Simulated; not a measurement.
# Glassy nearly rigid 77ZrO2-23SiO2 (mol %) at 1800 K (90 atoms): cost and accuracy of settings

One fixed geometry of glassy nearly rigid 77ZrO2-23SiO2 (mol %) at 1800 K (90 atoms) is solved on a ladder of settings. A setting counts as converged where the r.m.s. difference of forces stays under 1 % of the r.m.s. force.

Calculated with an electronic-structure code; Kohn-Sham DFT, PBE, PAW (set soft_2), plane waves.

Report form: the programs' logs are mostly left out.

## 1. The starting structure

The cell holds 90 atoms: 23 Zr, 7 Si and 60 O. Its edges and angles: a = 10.716 Å, b = 10.716 Å, c = 10.716 Å, α = 90.0°, β = 90.0°, γ = 90.0°. 90 atoms (23 Zr, 7 Si, 60 O) placed at random at 4.39 g/cm³, melted at 4000 K for 10 ps at fixed volume with the Morse and Coulomb pair potential with partial charges (Pedone, Malavasi, Menziani, Cormack and Segre, J. Phys. Chem. B 110, 11780 (2006)). Snapshot at the end of a hold of 10 ps at 1800 K and fixed volume.

Before any run, some limits are plain. The starting topology of bonds comes from the classical model, and needn't be the one that DFT or experiment would give. Only the Γ point is sampled in the main run, in a cell whose shortest periodic width is 11 Å.

## 2. Plane-wave single point

The first run fixes the reference, at a cutoff of 420 eV.

input.yaml reads:

```yaml
crystal:
  lattice:
    - [10.716, 0.0, 0.0]
    - [0.0, 10.716, 0.0]
    - [0.0, 0.0, 10.716]
  atoms:
    - { symbol: Zr, position: [0.1858, 0.81796, 0.3322] }
    - { symbol: Zr, position: [0.01229, 0.33872, 0.40934] }
    - { symbol: Zr, position: [0.25432, 0.6642, 0.64631] }
    - { symbol: Zr, position: [0.45949, 0.78465, 0.41998] }
    - { symbol: Zr, position: [0.12554, 0.10786, 0.22727] }
    - { symbol: Zr, position: [0.67132, 0.73114, 0.63706] }
    - { symbol: Zr, position: [0.45071, 0.73578, 0.85067] }
    - { symbol: Zr, position: [0.98048, 0.50038, 0.71602] }
[... 78 atom lines left out ...]
    - { symbol: O, position: [0.28109, 0.07755, 0.55894] }
    - { symbol: O, position: [0.59916, 0.6217, 0.81127] }
    - { symbol: O, position: [0.39924, 0.10625, 0.78965] }
    - { symbol: O, position: [0.12908, 0.1523, 0.83241] }
kpoints:
  mp_grid: { grid: [1, 1, 1] }
hamiltonian:
  xc: pbe
scf:
  occupations: { method: gaussian, width: 0.05 }
output:
  forces: true
  stress: true
  populations: true
  dos:
    method: { smearing: { sigma: 0.08 } }
    de: 0.1
    projected: { site_lists: { O: [O], Si: [Si], Zr: [Zr] } }
  eigenvalues: true
  write_density: true
  write_potential: true
  volumetric_format: npy
```

The run is started by

```console
$ dft run input.yaml --threads 4 --pin off --max-ram 8192MiB --backend cpu --events-out ev --progress --plain --runs-dir out
```

It took 8.1 s on 4 threads of AMD EPYC 9R45, shared host; peak memory 1.8 GiB; 28 s of CPU time.

The run gave:

```yaml
free_energy: -134839.3319 eV
free_energy_per_atom: -1498.2148 eV/atom
scf_cycles: 11
pressure: -1.812 GPa
r_m_s_force_component: 1.891 eV/Å
longest_force: 10.06 eV/Å
fermi_energy: 8.82 eV
spacing_of_highest_filled_and_lowest_empty_level: 2.666 eV
spilling_of_the_projection: 0.006088
```

The r.m.s. force component of 1.9 eV/Å and the pressure of -1.8 GPa set the scale for the differences below.

## 3. Cutoff 500 eV

A higher cutoff tests whether the basis of the reference is converged. It goes from 420 to 500 eV.

input.yaml: that of step 2 with these lines changed.

```diff
@@ -16,3 +16,3 @@
   stress: true
-  populations: true
+  populations: intrinsic
   dos:
@@ -22,4 +22,3 @@
   eigenvalues: true
-  write_density: true
-  write_potential: true
-  volumetric_format: npy
+basis:
+  ecutwfc: "500 eV"
```

It took 9.6 s on 4 threads; peak memory 2.2 GiB; 34 s of CPU time.

Forces differ from the reference by 1.5 meV/Å r.m.s., 0.082 % of their size, well within a tolerance of 1 %; the energy by -4.0 meV/atom.

## 4. Functional PBEsol

PBEsol restores the gradient expansion of exchange for slowly varying densities and usually gives shorter bonds in solids than PBE.

This step: Kohn-Sham DFT, PBEsol, PAW (set soft_2), plane waves.

input.yaml, the sections that differ from step 3:

```yaml
hamiltonian:
  xc: pbesol
output:
  forces: true
  stress: true
  populations: intrinsic
  dos:
    method: { smearing: { sigma: 0.15 } }
    de: 0.1
    projected: { site_lists: { O: [O], Si: [Si], Zr: [Zr] } }
  eigenvalues: true
# crystal, kpoints, scf: as in step 3
# basis: removed
```

It took 8.1 s on 4 threads; peak memory 1.8 GiB; 28 s of CPU time.

Forces differ from the reference by 66 meV/Å r.m.s., 3.5 % of their size; the pressure by -4.6 GPa and the gap by -0.029 eV.

## 5. Functional r2SCAN (500 eV)

The meta-GGA r2SCAN uses the kinetic energy density as well as the density and its gradient. Besides, the cutoff goes from 420 to 500 eV.

This step: Kohn-Sham DFT, r2SCAN, PAW (set soft_2), plane waves.

input.yaml, the sections that differ from step 4:

```yaml
hamiltonian:
  xc: r2scan
output:
  forces: true
  stress: true
  populations: true
  dos:
    method: { smearing: { sigma: 0.1 } }
    de: 0.1
    projected: { site_lists: { O: [O], Si: [Si], Zr: [Zr] } }
  eigenvalues: true
# crystal, kpoints, scf: as in step 4
```

Run time: 17 s. Hardware: 4 threads; peak memory 3.5 GiB; 66 s of CPU time.

Forces differ from the reference by 126 meV/Å r.m.s., 6.7 % of their size; the pressure by -3.7 GPa and the gap by +0.41 eV. It took 17 s and 11 cycles; the reference's time can't be set against it, since the two runs asked for unlike analyses.

## 6. Functional revPBE

This functional strengthens the gradient correction of exchange, which tends to weaken binding against PBE.

This step: Kohn-Sham DFT, revPBE, PAW (set soft_2), plane waves.

input.yaml: that of step 5 with these lines changed.

```diff
@@ -10,3 +10,3 @@
 hamiltonian:
-  xc: r2scan
+  xc: revpbe
 scf:
@@ -18,3 +18,3 @@
   dos:
-    method: { smearing: { sigma: 0.1 } }
+    method: { smearing: { sigma: 0.08 } }
     de: 0.1
```

Elapsed: 7 s, on 4 threads; peak memory 1.8 GiB.

Forces differ from the reference by 34 meV/Å r.m.s., 1.8 % of their size; the pressure by +2.6 GPa and the gap by +0.022 eV.

## 7. K-mesh 2×2×2

A denser mesh tests the sampling of the Brillouin zone.

This step: Kohn-Sham DFT, PBE, PAW (set soft_2), plane waves.

input.yaml, the sections that differ from step 6:

```yaml
kpoints:
  mp_grid: { grid: [2, 2, 2] }
hamiltonian:
  xc: pbe
output:
  forces: true
  stress: true
  populations: true
  dos:
    method: { smearing: { sigma: 0.1 } }
    de: 0.1
    projected: { site_lists: { O: [O], Si: [Si], Zr: [Zr] } }
  eigenvalues: true
# crystal, scf: as in step 6
```

Run time: 62 s. Hardware: 4 threads; peak memory 6.1 GiB.

The program notes that it cut back its work space to fit the memory limit.

Forces differ from the reference by 13 meV/Å r.m.s., 0.69 % of their size, within a tolerance of 1 %; the energy by -1.6 meV/atom and the gap by -0.10 eV. It took 62 s and 11 cycles; the reference's time can't be set against it, since the two runs asked for unlike analyses.

## 8. Accuracy low

The program's preset is set to low. The cutoff stays at 420 eV, so this doesn't test the plane-wave basis.

input.yaml, the sections that differ from step 7:

```yaml
kpoints:
  mp_grid: { grid: [1, 1, 1] }
output:
  forces: true
  stress: true
  populations: true
  dos:
    method: { smearing: { sigma: 0.15 } }
    de: 0.1
    projected: { site_lists: { O: [O], Si: [Si], Zr: [Zr] } }
  eigenvalues: true
accuracy: low
# crystal, hamiltonian, scf: as in step 7
```

The job ended after 6.8 s (4 threads; peak memory 1.8 GiB; 25 s of CPU time).

Forces differ from the reference by 0.001 meV/Å r.m.s., 0 % of their size. The change had no effect here: energy, forces and cycles are those of the reference.

## 9. Another try, on a changed input

The input is spoilt on purpose; the run shows how that looks.

This step: Kohn-Sham DFT, PBE+U, PAW (set soft_2), plane waves.

input.yaml, the sections that differ from step 8:

```yaml
hamiltonian:
  xc: pbe
  hubbard: { sites: [{ species: Zr, l: d, u_eff: -5.0 }] }
scf:
  occupations: { method: gaussian, width: 0.05 }
  max_iter: 80
output:
  forces: true
# crystal, kpoints: as in step 8
# accuracy: removed
```

It took 7.7 s on 4 threads; peak memory 1.9 GiB; 28 s of CPU time.

The SCF closed, but on a changed input, so its numbers are not taken as the system's.

The fault in the input: a negative U (hamiltonian.hubbard = {"sites": [{"species": "Zr", "l": "d", "u_eff": -5.0}]}). The fix is to take out hamiltonian.hubbard.

How far it lies from the reference, the plane-wave single point:

| Item | Value |
| --- | --- |
| r.m.s. difference of force components | 147.3 meV/Å |
| longest difference of force vectors | 513.4 meV/Å |
| force difference over r.m.s. force | 7.788 % |

## 10. Cost against change

Differences are against the plane-wave reference (Kohn-Sham DFT, PBE, PAW (set soft_2), plane waves), whose r.m.s. force component is 1.89 eV/Å. Energies are set beside the reference only for runs with its functional, potentials and electron count. The program adds a Pulay correction for the finite basis to its stress, so pressure follows the cutoff otherwise than in a code without one. Times are for 4 threads of AMD EPYC 9R45, shared host. The reference's time includes grids, which some other runs skip.

```tsv
run	Δ force, r.m.s. (meV/Å)	share of r.m.s. force (%)	Δ energy (meV/atom)	Δ pressure (GPa)	Δ gap (eV)	cycles	time	host memory (GiB)
reference	-	-	-	-	-	11	8.1 s	1.8
cutoff 500 eV	1.55	0.0818	-3.96	0.0068	4.0e-4	11	9.6 s	2.2
functional PBEsol	66.3	3.51	-	-4.58	-0.0288	12	8.1 s	1.8
functional r2SCAN (500 eV)	126	6.68	-	-3.70	0.411	11	17 s	3.5
functional revPBE	34.1	1.80	-	2.56	0.0219	11	7 s	1.8
k-mesh 2×2×2	13.1	0.693	-1.56	0.002	-0.102	11	62 s	6.1
accuracy low	0.001	0	0	0	0	11	6.8 s	1.8
```

## 11. What the reference run shows

The comparisons rest on this run, so its electronic structure is set out here.

Neighbours are counted within 2.82 Å (O-Zr), 2.16 Å (O-Si).

Length of the force by element and coordination:

```tsv
element	coordination	atoms	mean length of the force (eV/Å)	spread	least	most
O	all	60	2.16	1.66	0.315	7.36
O	2	15	2.80	1.75	0.356	6.86
O	3	41	1.94	1.65	0.315	7.36
O	4	4	2.11	0.389	1.70	2.74
Si	all	7	6.49	2.16	3.09	10.1
Zr	all	23	2.76	0.847	1.03	4.47
Zr	5	2	3.82	0.649	3.17	4.47
Zr	6	17	2.79	0.734	1.03	4.39
Zr	7	3	2.29	0.835	1.22	3.25
Zr	8	1	1.53	0	1.53	1.53
```

Löwdin charges by element and coordination (they lack the spilled electrons, 0.045 e an atom on average):

```tsv
element	coordination	atoms	mean charge (e)	spread	least	most
O	all	60	-0.699	0.0533	-0.789	-0.607
O	2	15	-0.709	0.0621	-0.787	-0.616
O	3	41	-0.696	0.0493	-0.789	-0.607
O	4	4	-0.698	0.0532	-0.769	-0.642
Si	all	7	1.67	0.0301	1.60	1.71
Zr	all	23	1.49	0.0536	1.37	1.58
Zr	5	2	1.51	0.0251	1.49	1.54
Zr	6	17	1.49	0.0607	1.37	1.58
Zr	7	3	1.50	0.006	1.50	1.51
Zr	8	1	1.51	0	1.51	1.51
```

Density of states as counts of states in windows of 1 eV (from the Fermi level), total and the larger projections:

```tsv
from (eV)	to (eV)	total	O p	Zr d	O s
-18	-17	36.8	0.2	2.5	30.6
-17	-16	10.4	0.0	0.7	8.8
-16	-15	0.1	0.0	0.0	0.1
-15	-10	0.0	0.0	0.0	0.0
-10	-9	3.6	2.4	0.2	0.3
-9	-8	8.4	5.5	0.6	0.7
-8	-7	13.4	9.7	1.5	0.4
-7	-6	40.3	29.2	6.4	0.6
-6	-5	62.2	46.7	11.5	0.6
-5	-4	73.5	59.6	10.0	0.7
-4	-3	72.9	63.1	6.6	0.6
-3	-2	63.2	57.3	3.9	0.4
-2	-1	22.5	20.9	1.1	0.1
-1	1	0.0	0.0	0.0	0.0
1	2	29.6	3.4	24.3	0.4
2	3	55.6	7.1	44.1	1.1
3	4	51.2	8.4	36.7	1.7
```

The curve was stored every 0.100 eV, coarse against its broadening of 0.08 eV, so these counts are rough.

Between -26 and -18 eV lie 73 more states.

The stored curve holds about 480 of the 664 electrons; the rest, give or take the few that broadening carries across the Fermi level, lie in deeper levels below its range.

The levels nearest the highest filled one (over half full), pooled over k-points and spins:

```tsv
level less the highest filled one (eV)	occupation
-0.401	2
-0.338	2
-0.290	2
-0.144	2
-0.0308	2
0	2
2.67	0
2.71	0
2.77	0
2.81	0
2.90	0
2.92	0
```

Valence density in the bc plane at fractional x = 0.129, with atoms of Zr and Si and O within 0.2 Å of it. It is the smooth field of the valence electrons, not physical close to the nuclei.

Ten steps, logarithmic in the rise over the least value, from '_' (0.0 e/Å³) to '@' (6.6 e/Å³), each cell a mean:
```
______..::::::::::..____............____________..::::--::..
....::--------::......::------::..______________..--====--::
::::==**####++--....::==**####==::..____________..::======--
--==++%%@@@@##==....::++%%@@@@**--..........____..::::------
----++##@@@@**--....::++%%@@%%++--::----==--..........::----
------==++++--::____..--++**++--::--++****++--........::----
++--::::::::..________..::::::::::--++####**--......::--++**
##++--......______________........::==++**==--..__..::++%%@@
%%**--::::::..__________..::::::..::::----::..____..::++%%@@
**==--------::..______..--====--::..........________..--++**
==::::--====--::..__..::--++++==--..__________________..--==
====--------::....__..::--==++==::..__________________..::--
##**==--::..............::::::::..____________....__..::==**
@@%%++--......::::::::........____________....::::::::--**@@
@@%%++--....::--====--::..______________..::--++****====**@@
##**==--::::==++**++==::..____________..::--==**%%##**====**
--==******====++**++--::..________......::--==**####++------
==**%%%%%%**======--::..______....::::::------==++++==++++==
++##%%%%%%##==::::....______..::======----::::::::==**%%%%**
++**%%%%%%**==--::..________::++####**++--::....::==##@@@@%%
==--==++++**##**==::______..--**%%%%##++::..____..--**##%%**
::....--++%%@@@@**--..____..::++####**==..________..--====--
____..::==##@@%%**--..__....::--====--::____________........
______..--++**++==::..____..::::::....______________......__
```
Columns run along b (10.7 Å), rows up along c (10.7 Å). Atoms in or near the plane, at fractional coordinates: Zr at (0.11, 0.23), Si at (0.06, 0.55), O at (0.44, 0.83), O at (0.21, 0.08), O at (0.93, 0.18), O at (0.00, 0.41), O at (0.15, 0.83).

(Continued in part 2 of 2.)

[Logs are printed without paths, hosts, clocks, repeated set-up lines and the standing remarks that a program may print on its own settings, such as how far it seeks lower states.]

[Hosts, paths, dates, database ids (printed as entryN), source tags and the programs' standing remarks are cut or masked in the printed files.]
